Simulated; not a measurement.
## Ge_Sn in SnO2 (P4_2/mnm), charge 0

How does the lattice of SnO2 (P4_2/mnm) respond to Ge_Sn at charge 0, and which states lie at the filling edge? The model is a cell of 72 host atoms with 1 Sn taken out and 1 Ge put in.

Main program and level: unnamed code; plane-wave PAW DFT, r2SCAN; relaxation and single points of a defect supercell.

### 1. Set-up

The cell holds 72 atoms: 23 Sn, 48 O and 1 Ge. Its edges and angles: a = 9.516 Å, b = 9.516 Å, c = 9.602 Å, α = 90.0°, β = 90.0°, γ = 90.0°. It derives from SnO2 (space group P4_2/mnm). Nearest the centre at fractional (0.500, 0.500, 0.667): Ge68 at 0.00 Å, O71 at 2.06 Å, O18 at 2.06 Å, O28 at 2.07 Å, O45 at 2.07 Å, O34 at 2.07 Å, O51 at 2.07 Å, Sn62 at 3.20 Å.

As a file:

```xyz
72
Lattice="9.5155 0.0000 0.0000 0.0000 9.5155 0.0000 0.0000 0.0000 9.6020" Properties=species:S:1:pos:R:3 pbc="T T T"
Sn    2.3789    2.3789    1.6003
Sn    0.0000    0.0000    0.0000
O     0.9233    3.8345    1.6003
O     3.8345    0.9233    1.6003
O     1.4556    1.4556    0.0000
O     3.3022    3.3022    0.0000
Sn    2.3789    2.3789    4.8010
Sn    0.0000    0.0000    3.2007
O     0.9233    3.8345    4.8010
O     3.8345    0.9233    4.8010
O     1.4556    1.4556    3.2007
O     3.3022    3.3022    3.2007
Sn    2.3789    2.3789    8.0017
Sn    0.0000    0.0000    6.4014
O     0.9233    3.8345    8.0017
O     3.8345    0.9233    8.0017
O     1.4556    1.4556    6.4014
O     3.3022    3.3022    6.4014
Sn    2.3789    7.1366    1.6003
Sn    0.0000    4.7578    0.0000
O     0.9233    8.5922    1.6003
O     3.8345    5.6810    1.6003
O     1.4556    6.2134    0.0000
O     3.3022    8.0599    0.0000
Sn    2.3789    7.1366    4.8010
Sn    0.0000    4.7578    3.2007
O     0.9233    8.5922    4.8010
O     3.8345    5.6810    4.8010
O     1.4556    6.2134    3.2007
O     3.3022    8.0599    3.2007
Sn    2.3789    7.1366    8.0017
Sn    0.0000    4.7578    6.4014
O     0.9233    8.5922    8.0017
O     3.8345    5.6810    8.0017
O     1.4556    6.2134    6.4014
O     3.3022    8.0599    6.4014
Sn    7.1366    2.3789    1.6003
Sn    4.7578    0.0000    0.0000
O     5.6810    3.8345    1.6003
O     8.5922    0.9233    1.6003
O     6.2134    1.4556    0.0000
O     8.0599    3.3022    0.0000
Sn    7.1366    2.3789    4.8010
Sn    4.7578    0.0000    3.2007
O     5.6810    3.8345    4.8010
O     8.5922    0.9233    4.8010
O     6.2134    1.4556    3.2007
O     8.0599    3.3022    3.2007
Sn    7.1366    2.3789    8.0017
Sn    4.7578    0.0000    6.4014
O     5.6810    3.8345    8.0017
O     8.5922    0.9233    8.0017
O     6.2134    1.4556    6.4014
O     8.0599    3.3022    6.4014
Sn    7.1366    7.1366    1.6003
Sn    4.7578    4.7578    0.0000
O     5.6810    8.5922    1.6003
O     8.5922    5.6810    1.6003
O     6.2134    6.2134    0.0000
O     8.0599    8.0599    0.0000
Sn    7.1366    7.1366    4.8010
Sn    4.7578    4.7578    3.2007
O     5.6810    8.5922    4.8010
O     8.5922    5.6810    4.8010
O     6.2134    6.2134    3.2007
O     8.0599    8.0599    3.2007
Sn    7.1366    7.1366    8.0017
Ge    4.7578    4.7578    6.4014
O     5.6810    8.5922    8.0017
O     8.5922    5.6810    8.0017
O     6.2134    6.2134    6.4014
O     8.0599    8.0599    6.4014
```

Screening for the image-charge correction: ε∞ = (4.60, 4.60, 4.91), ε0 = (13.48, 13.48, 10.42), from a response run on this crystal (DFPT, PBEsol) at that run's own cell.

The cell's shortest repeat is 9.5 Å.

### 2. Relaxation, r2SCAN

Random displacements of about 0.05 Å break the site symmetry at the start, so that the relaxation can reach a distorted minimum if there is one. Forces are taken at one point at (¼, ¼, ¼).

Contents of q0.relax/input.yaml:

```yaml
crystal:
  lattice:
    - [4.75775154, 0.0, 0.0]
    - [0.0, 4.75775154, 0.0]
    - [0.0, 0.0, 3.20068146]
  atoms:
    - { symbol: Sn, position: [0.5, 0.5, 0.5] }
    - { symbol: Sn, position: [0.0, 0.0, 0.0] }
    - { symbol: O, position: [0.19405723, 0.80594277, 0.5] }
    - { symbol: O, position: [0.80594277, 0.19405723, 0.5] }
    - { symbol: O, position: [0.30594277, 0.30594277, 0.0] }
    - { symbol: O, position: [0.69405723, 0.69405723, 0.0] }
  supercell: [2, 2, 3]
  defects: [{ substitution: { at: 67, symbol: Ge } }]
basis:
  ecutwfc: 500
  xc_grid: 2
hamiltonian:
  xc: r2scan
  pseudopotentials: { kind: paw, paw: { folder: soft_1 } }
kpoints:
  mp_grid: { grid: [1, 1, 1], shift: [0.25, 0.25, 0.25] }
scf:
  occupations: { method: fixed }
  max_iter: 60
output:
  forces: true
  charged_corrections: { epsilon: [4.6, 4.6, 4.91], static_epsilon: [13.48, 13.48, 10.42] }
relax:
  f_tol: 0.02
  max_steps: 80
  random_displacement: { amplitude: 0.05, seed: 9050 }
checkpoint:
  write: "../q0.relax.run"
  compress: false
  write_wavefunctions: true
  write_every: 100000
```

The run is started by

```bash
dft run input.yaml --threads 4 --pin off --max-ram 15073MiB --backend cpu --events-out ev --progress --plain --runs-dir out
```

Numbers of over 12 decimals in the logs are rounded to 6 here.

The log of the run:

```text
[... repeated set-up lines and file paths are left out, and long positions are rounded to six places ...]
Engine: dft, aarch64-unknown-linux-gnu
Pseudopotentials: kind: paw
Pseudopotential: Sn, paw, valence charge 14, recommended cutoff 500 eV (meta_gga), soft_1/Sn.paw
Pseudopotential: O, paw, valence charge 6, recommended cutoff 500 eV (meta_gga), soft_1/O.paw
Pseudopotential: Ge, paw, valence charge 14, recommended cutoff 500 eV (meta_gga), soft_1/Ge.paw
Functional definition: r2SCAN
  parameter k0 = 0.174
  parameter k1 = 0.065
  parameter a1 = 4.9479
  exchange = r2scan_x(k0 = k0, k1 = k1, a1 = a1)
  correlation = r2scan_c
Crystal: 72 atoms, lattice volume = 869.415 Å³
Basis set: ecut = 500 eV, 22119 PW (Γ), exchange–correlation on 144×144×144 points (8 copies of the dense FFT grid, shifted against one another)
Bands: 384, of which v1, the nominal top of the filled ones, is band 312 counted from 1 (311 counted from 0)
Symmetry: 1 space group operations
k-points: 1
Non-local potential: Sn, projectors of the file, l = 0: 2, l = 1: 2, l = 2: 2, l = 3: 1
Non-local potential: O, projectors of the file, l = 0: 2, l = 1: 2, l = 2: 1
Non-local potential: Ge, projectors of the file, l = 0: 2, l = 1: 2, l = 2: 3, l = 3: 1
PAW form: soft (Blöchl's): semilocal exchange-correlation on the pseudo side does not see the compensation charge
PAW frozen core: Sn, regenerated for the run's functional (the file was generated under x = pbe(κ = 0.804, μ = 0.219515), c = pbe(β = 0.066725))
PAW frozen core: O, regenerated for the run's functional (the file was generated under x = pbe(κ = 0.804, μ = 0.219515), c = pbe(β = 0.066725))
PAW frozen core: Ge, regenerated for the run's functional (the file was generated under x = pbe(κ = 0.804, μ = 0.219515), c = pbe(β = 0.066725))
PAW one-centre angular grid: Sn, 590 points (default); XC on 160 Gauss nodes
PAW one-centre angular grid: O, 302 points (default); XC on 160 Gauss nodes
PAW one-centre angular grid: Ge, 590 points (default); XC on 160 Gauss nodes
Initial density: superposition of atomic densities (chi_scale 0.1, normalization cell, long waves kept (reshape's long-wave potential 0.11 eV rms))
Initial wavefunctions: pseudopotential atomic-orbital guess
Functional: x = r2scan, c = r2scan; τ floored in thin density (d = 2e-4 eV/Å³)
SCF iter   1: F=—  HF=-170495.010019 eV  |F-HF|=—  |Δ(HF+E_count)|=         —  Δρ=8.40e-2  dr2=4.84e1  dr2_τ=6.08e0  ethr=3.10e-3  ⟨swp⟩=4.0  Hψ=1384  notcnv=0  defer=70
preconditioner: auto → Resta (q_TF=auto, 2.582 Å⁻¹)  ε∞=3.2  [insulator: Δε(μ)=2.795 eV  Ē_g=21.121 eV  n_scr=250 (ndim 8)  ℏωp=31.5 eV  f_vac=0.000  ε∞_Penn≈3.2]
SCF iter   2: F=—  HF=-170490.242743 eV  |F-HF|=—  |Δ(HF+E_count)|=    4.77e0  Δρ=4.12e-2  dr2=7.74e0  dr2_τ=7.85e-1  ethr=3.10e-3  ⟨swp⟩=2.0  Hψ=612  notcnv=0  defer=68
SCF iter   3: F=—  HF=-170491.765784 eV  |F-HF|=—  |Δ(HF+E_count)|=    1.52e0  Δρ=1.35e-2  dr2=1.23e0  dr2_τ=9.40e-2  ethr=1.24e-3  ⟨swp⟩=3.0  Hψ=630  notcnv=0  defer=70
SCF iter   4: F=—  HF=-170491.874487 eV  |F-HF|=—  |Δ(HF+E_count)|=   1.09e-1  Δρ=2.69e-3  dr2=3.38e-2  dr2_τ=5.34e-3  ethr=1.97e-4  ⟨swp⟩=2.0  Hψ=507  notcnv=0  defer=70
SCF iter   5: F=—  HF=-170491.888809 eV  |F-HF|=—  |Δ(HF+E_count)|=   1.43e-2  Δρ=9.61e-4  dr2=5.20e-3  dr2_τ=6.91e-4  ethr=5.42e-6  ⟨swp⟩=3.0  Hψ=632  notcnv=0  defer=70
SCF iter   6: F=—  HF=-170491.890289 eV  |F-HF|=—  |Δ(HF+E_count)|=   1.48e-3  Δρ=3.95e-4  dr2=9.17e-4  dr2_τ=1.14e-4  ethr=8.33e-7  ⟨swp⟩=2.0  Hψ=698  notcnv=0  defer=70
SCF iter   7: F=—  HF=-170491.890445 eV  |F-HF|=—  |Δ(HF+E_count)|=   1.55e-4  Δρ=9.42e-5  dr2=5.84e-5  dr2_τ=6.30e-6  ethr=1.47e-7  ⟨swp⟩=2.0  Hψ=498  notcnv=0  defer=70
SCF iter   8: F=-170491.890444 eV  HF=-170491.890445 eV  |F-HF|=1.73e-7  |Δ(HF+E_count)|=   1.74e-8  Δρ=2.99e-5  dr2=5.55e-6  dr2_τ=6.98e-7  ethr=1.60e-9  ⟨swp⟩=5.0  Hψ=1324  notcnv=0
SCF 1 converged in 8 iterations: F = -170491.890444 eV  dr2 = 5.55e-6
  greatest PAW one-centre occupation: 0.999 electrons in one spin orbital (limit 2), on the Ge atom at site 67 (counted from 0), in its partial waves of l = 2
relax step   1: F+E_penalty+E_count = -170491.89044438 eV  Δ(F+E_penalty+E_count) = +0.000e0 eV  max|allowed force component| = 2.129e0 eV/Å  Δτ_max = 0.0000 Å  (8 SCF iters, dr2 threshold 1.00e-5 eV, accepted)
[... the SCF cycles and remarks between the steps are left out from here to the last step ...]
relax step   2: F+E_penalty+E_count = -170493.96273824 eV  Δ(F+E_penalty+E_count) = -2.072e0 eV  max|allowed force component| = 7.036e-1 eV/Å  Δτ_max = 0.1366 Å  (7 SCF iters, dr2 threshold 1.00e-4 eV, accepted)
relax step   3: F+E_penalty+E_count = -170494.30780859 eV  Δ(F+E_penalty+E_count) = -3.451e-1 eV  max|allowed force component| = 1.499e-1 eV/Å  Δτ_max = 0.0576 Å  (6 SCF iters, dr2 threshold 3.09e-5 eV, accepted)
relax step   4: F+E_penalty+E_count = -170494.31412315 eV  Δ(F+E_penalty+E_count) = -6.315e-3 eV  max|allowed force component| = 5.662e-2 eV/Å  Δτ_max = 0.0129 Å  (6 SCF iters, dr2 threshold 1.40e-6 eV, accepted)
relax step   5: F+E_penalty+E_count = -170494.31482064 eV  Δ(F+E_penalty+E_count) = -6.975e-4 eV  max|allowed force component| = 2.051e-2 eV/Å  Δτ_max = 0.0024 Å  (6 SCF iters, accepted)
SCF iter   1: F=—  HF=-170494.313827 eV  |F-HF|=—  |Δ(HF+E_count)|=         —  Δρ=1.89e-4  dr2=1.41e-4  dr2_τ=1.62e-3  ethr=2.56e-7  ⟨swp⟩=4.0  Hψ=737  notcnv=0  defer=70
SCF iter   2: F=—  HF=-170494.313913 eV  |F-HF|=—  |Δ(HF+E_count)|=   8.61e-5  Δρ=9.32e-5  dr2=3.58e-5  dr2_τ=2.74e-6  ethr=2.26e-8  ⟨swp⟩=2.0  Hψ=722  notcnv=0  defer=68
SCF iter   3: F=—  HF=-170494.314997 eV  |F-HF|=—  |Δ(HF+E_count)|=   1.08e-3  Δρ=2.53e-5  dr2=3.19e-6  dr2_τ=5.61e-7  ethr=5.73e-9  ⟨swp⟩=2.0  Hψ=627  notcnv=0  defer=68
SCF iter   4: F=—  HF=-170494.314999 eV  |F-HF|=—  |Δ(HF+E_count)|=   1.73e-6  Δρ=1.25e-5  dr2=9.47e-7  dr2_τ=1.25e-7  ethr=5.12e-10  ⟨swp⟩=2.0  Hψ=628  notcnv=0  defer=68
SCF iter   5: F=-170494.314999 eV  HF=-170494.314999 eV  |F-HF|=9.43e-9  |Δ(HF+E_count)|=   1.74e-8  Δρ=3.40e-6  dr2=7.43e-8  dr2_τ=1.04e-8  ethr=1.60e-11  ⟨swp⟩=3.0  Hψ=1471  notcnv=0
SCF 6 converged in 5 iterations: F = -170494.314999 eV  dr2 = 7.43e-8
relax step   6: F+E_penalty+E_count = -170494.31499906 eV  Δ(F+E_penalty+E_count) = -1.784e-4 eV  max|allowed force component| = 9.759e-4 eV/Å  Δτ_max = 0.0024 Å  (5 SCF iters, accepted)
NSCF: frozen V_eff on 1 k-points
the band table was solved once a step of the walk had ended and its energy, with any forces and stress, was formed, with the checks that follow a solve (1673 applications of the Hamiltonian). They found nothing against the state; [...]
iter 1 solved again at ethr=1.20e-11 eV; its pass at ethr=3.10e-3 eV (dr2=7.46e-8 eV) is discarded
SCF iter   1: F=—  HF=-170494.314999 eV  |F-HF|=—  |Δ(HF+E_count)|=         —  Δρ=3.41e-6  dr2=7.46e-8  dr2_τ=1.04e-8  ethr=1.20e-11  ⟨swp⟩=1.0  Hψ=1067  notcnv=0
SCF iter   2: F=-170494.314999 eV  HF=-170494.314999 eV  |F-HF|=1.12e-8  |Δ(HF+E_count)|=   6.20e-9  Δρ=1.56e-6  dr2=1.59e-8  dr2_τ=2.12e-9  ethr=1.20e-11  ⟨swp⟩=4.0  Hψ=1081  notcnv=0
SCF 7 converged in 2 iterations: F = -170494.314999 eV  dr2 = 1.59e-8
NSCF: frozen V_eff on 1 k-points
the band table was solved once a step of the walk had ended and its energy, with any forces and stress, was formed, with the checks that follow a solve (1203 applications of the Hamiltonian). They found nothing against the state; [...]
SCF converged after 2 iterations
Free energy (F): -170494.314999 eV
Harris-Foulkes:  -170494.314999 eV  (|F-HF|=1.12e-8)
Internal energy: -170494.314999 eV  (E = F + TS)
E sigma→0 (E₀):  -170494.314999 eV
Fermi energy:    8.683655 eV
--- Per-component energies (eV) ---
  E_band       = -2059.949186
  E_kinetic    = 12163.945606
  E_local      = -39519.816554  (includes V_loc(G=0)·N_el)
  E_nonlocal   = 6054.868903
  E_hartree    = 18012.604222
  E_xc         = -6099.829131
  E_vxc        = -6887.003095  (∫ρ·V_xc dr)
  E_paw        = -111157.711267  (= ΣΔE_a)
  E_vpaw       = -10328.873849  (= ΣTr[D̂ρ^β])
  E_aug_tail   = 0.014666  (compensation charges beyond the density's cutoff)
  E_vtau       = 431.707042  (kinetic-family band-sum trace: ∫τ·v_τ [+ j·A + Jᵃ·Aᵃ] dr)
  E_ewald      = -49962.684897
  E_core_change = 14.293453  (= ΣΔE_core)
  E_smearing   = -0.000000  (= −TS)
  E_closure    = 0.000000  (closes the sum)
  Σ components = -170494.314999   (vs F -170494.314999, Δ=0.00e0)
--- Forces (eV/Å), atoms counted from 1 ---
  atom   1  Sn    -0.00032834    -0.00027254    -0.00002347
  atom   2  Sn    -0.00000690     0.00008140    -0.00011428
  [... 15 atoms left out ...]
  atom  18  O      0.00019558     0.00013433    -0.00014392
  [... 9 atoms left out ...]
  atom  28  O      0.00047826    -0.00071842     0.00029760
  [... 5 atoms left out ...]
  atom  34  O      0.00032315    -0.00053674    -0.00037383
  [... 10 atoms left out ...]
  atom  45  O     -0.00087233     0.00047670     0.00018320
  [... 5 atoms left out ...]
  atom  51  O     -0.00077766     0.00034566    -0.00009783
  [... 1 atom left out ...]
  atom  53  O     -0.00017163    -0.00068705    -0.00006490
  [... 2 atoms left out ...]
  atom  56  Sn     0.00018969    -0.00007676    -0.00002209
  [... 5 atoms left out ...]
  atom  62  Sn    -0.00014501    -0.00000108     0.00014829
  [... 5 atoms left out ...]
  atom  68  Ge     0.00046192     0.00028009     0.00002019
  [... 2 atoms left out ...]
  atom  71  O     -0.00000261    -0.00047490    -0.00018071
  [... 1 atom left out ...]
  max |Σ_I F_I| component: 3.84e-4 eV/Å
--- Band table (eV) ---
  k-point 0: bands = ["-15.6486", "-15.6368", "-15.4591", "-15.4336", [... 376 left out ...] "20.6970", "20.7394", "20.7408", "20.7768"]
--- Relaxed structure (6 steps of the walk, 6 accepted, 0 SCFs on fresh bases) ---
  F+E_penalty+E_count = -170494.31499906 eV   max|allowed force component| = 9.759e-4 eV/Å
  atoms:
    - { symbol: Sn, position: [0.249791, 0.249473, 0.166501] }
    - { symbol: Sn, position: [0.000571, 0.000257, -0.001039] }
    [... 15 atoms left out ...]
    - { symbol: O, position: [0.355715, 0.355403, 0.666488] }
    [... 9 atoms left out ...]
    - { symbol: O, position: [0.407660, 0.593226, 0.512107] }
    [... 5 atoms left out ...]
    - { symbol: O, position: [0.407605, 0.593169, 0.820888] }
    [... 10 atoms left out ...]
    - { symbol: O, position: [0.593544, 0.407347, 0.512108] }
    [... 5 atoms left out ...]
    - { symbol: O, position: [0.593488, 0.407293, 0.820884] }
    [... 1 atom left out ...]
    - { symbol: O, position: [0.654841, 0.150999, 0.666511] }
    [... 2 atoms left out ...]
    - { symbol: Sn, position: [0.500570, 0.500254, -0.004102] }
    [... 5 atoms left out ...]
    - { symbol: Sn, position: [0.500577, 0.500262, 0.337094] }
    [... 5 atoms left out ...]
    - { symbol: Ge, position: [0.500569, 0.500254, 0.666497] }
    [... 2 atoms left out ...]
    - { symbol: O, position: [0.645422, 0.645121, 0.666510] }
    [... 1 atom left out ...]
```

Elapsed: 3.2 min, on 4 threads of Arm Neoverse V1, shared host; peak memory 2.8 GiB; 12 min of CPU time.

The steps of the relaxation:

| step | energy less that of the first step (eV) | largest force component (eV/Å) |
| --- | --- | --- |
| 1 | 0.0000 | 2.1294 |
| 2 | -2.0723 | 0.7036 |
| 3 | -2.4174 | 0.1499 |
| 4 | -2.4237 | 0.0566 |
| 5 | -2.4244 | 0.0205 |
| 6 | -2.4246 | 0.0010 |

The atoms that moved most (Å, from the sites as typed, ahead of the random displacement, the mean shift of all atoms taken out):

| atom | dx | dy | dz | length |
| --- | --- | --- | --- | --- |
| O51 | -0.039 | 0.039 | -0.118 | 0.130 |
| O45 | -0.039 | 0.039 | 0.118 | 0.130 |
| O34 | 0.039 | -0.039 | -0.118 | 0.130 |
| O28 | 0.039 | -0.039 | 0.118 | 0.130 |
| O71 | -0.077 | -0.077 | 0.000 | 0.109 |
| O18 | 0.077 | 0.077 | 0.000 | 0.109 |
| Sn67 | -0.033 | -0.033 | -0.013 | 0.048 |
| Sn61 | -0.033 | -0.033 | 0.012 | 0.048 |

The largest force component ends at 0.0010 eV/Å, within the tolerance of 0.02 eV/Å. The energy fell by 2.42 eV, counted from the randomly displaced start.

Neighbours of Ge68 at the end:

| atom | distance (Å) |
| --- | --- |
| O51 | 1.940 |
| O45 | 1.940 |
| O28 | 1.940 |
| O34 | 1.940 |
| O18 | 1.949 |
| O71 | 1.949 |
| Sn56 | 3.163 |
| Sn62 | 3.163 |

(Part 1 of 2 ends here.)

[Logs are printed without paths, hosts, clocks, repeated set-up lines and the standing remarks that a program may print on its own settings, such as how far it seeks lower states.]

[Hosts, paths, dates, database ids (printed as entryN), source tags and the programs' standing remarks are cut or masked in the printed files.]

[A defect's name tells the site on which it was built; relaxed atoms can leave that site.]

[For some hosts the program warned that the k-mesh of the response run may be too coarse for force constants and the static dielectric constant; such warnings are not shown here.]
